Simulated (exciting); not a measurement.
Consider MgI2, space group P-3m1.

```cif
data_structure
_symmetry_space_group_name_H-M 'P 1'
_symmetry_Int_Tables_number 1
_cell_length_a 4.1400
_cell_length_b 4.1400
_cell_length_c 6.8800
_cell_angle_alpha 90.000
_cell_angle_beta 90.000
_cell_angle_gamma 120.000
_cell_volume 102.12
loop_
_atom_site_label
_atom_site_type_symbol
_atom_site_fract_x
_atom_site_fract_y
_atom_site_fract_z
_atom_site_occupancy
I1 I 0.66667 0.33333 0.75000 1
I2 I 0.33333 0.66667 0.25000 1
Mg3 Mg 0.00000 0.00000 0.00000 1
```

Absorber: atom 3, with 6 I at 2.94 Å (octahedral, site symmetry -3m). Method: exciting, all-electron LAPW+lo, PBE, exchange and screened direct term (singlet BSE), 4×4×2 shifted k points, 35 conduction bands, |G+q| up to 3 bohr⁻¹, full RPA screening with nempty = 65, Lorentzian half width 0.45 eV.

The database entry behind the starting cell has ideal inner coordinates that were not refined, so it need not match the best structure at ambient conditions.

Predict the Mg K near-edge structure at this level.

Bound core exciton? Undecided on this mesh: the first bright state (over 5 % of the brightest) lies at -0.38 eV from the Kohn–Sham onset; weaker or dark states reach down to -2.81 eV. Maxima (height): 0.2 eV (1.00) and 6.8 eV (0.18).

Energy from the Kohn–Sham onset, core level to the lowest empty state found on the meshes used; Im ε in relative units:

```
E (eV)  Im ε
  -4.0  0.02
  -3.5  0.02
  -3.0  0.03
  -2.5  0.04
  -2.0  0.06
  -1.5  0.10
  -1.0  0.21
  -0.5  0.51
   0.0  0.94
   0.5  0.87
   1.0  0.48
   1.5  0.34
   2.0  0.26
   2.5  0.18
   3.0  0.14
   3.5  0.11
   4.0  0.10
   4.5  0.11
   5.0  0.12
   5.5  0.13
   6.0  0.15
   6.5  0.18
   7.0  0.18
   7.5  0.16
   8.0  0.14
   8.5  0.12
   9.0  0.12
   9.5  0.14
  10.0  0.14
  10.5  0.15
  11.0  0.13
  11.5  0.12
  12.0  0.11
  12.5  0.11
  13.0  0.10
  13.5  0.10
  14.0  0.10
  14.5  0.11
  15.0  0.11
  15.5  0.11
  16.0  0.12
  16.5  0.11
  17.0  0.10
```

Binding energies aren't converged on 32 k points, and fine structure above the first lines is partly noise of the mesh. The kernel cutoff is low for a compact core orbital, so the effect of exchange is a lower bound. The zero comes from the unshifted 4×4×2 ground-state mesh; it is exact only where the band minimum lies on that mesh. The structure is a published determination, not relaxed.

Wall times in the study that this comes from, which may hold more runs than are used here (exciting, PBE, LAPW, MgI2, 3 atoms, k-mesh 4×4×2), all on 2 MPI ranks of Arm Neoverse V2, shared host:

| run | empty bands | runs | wall time |
| --- | --- | --- | --- |
| SCF | – | 2 | 24 s each |
| core-level BSE | 35 | 1 | 18 min |

Each time is that of one step. Some steps read the files of earlier runs, which need not all be listed here.

[Banner, clock and machine lines of the logs are left out without a mark of their own.]

[Logs are printed without paths, hosts, clocks, repeated set-up lines and the standing remarks that a program may print on its own settings, such as how far it seeks lower states.]

[Hosts, paths, dates, database ids (printed as entryN), source tags and the programs' standing remarks are cut or masked in the printed files.]
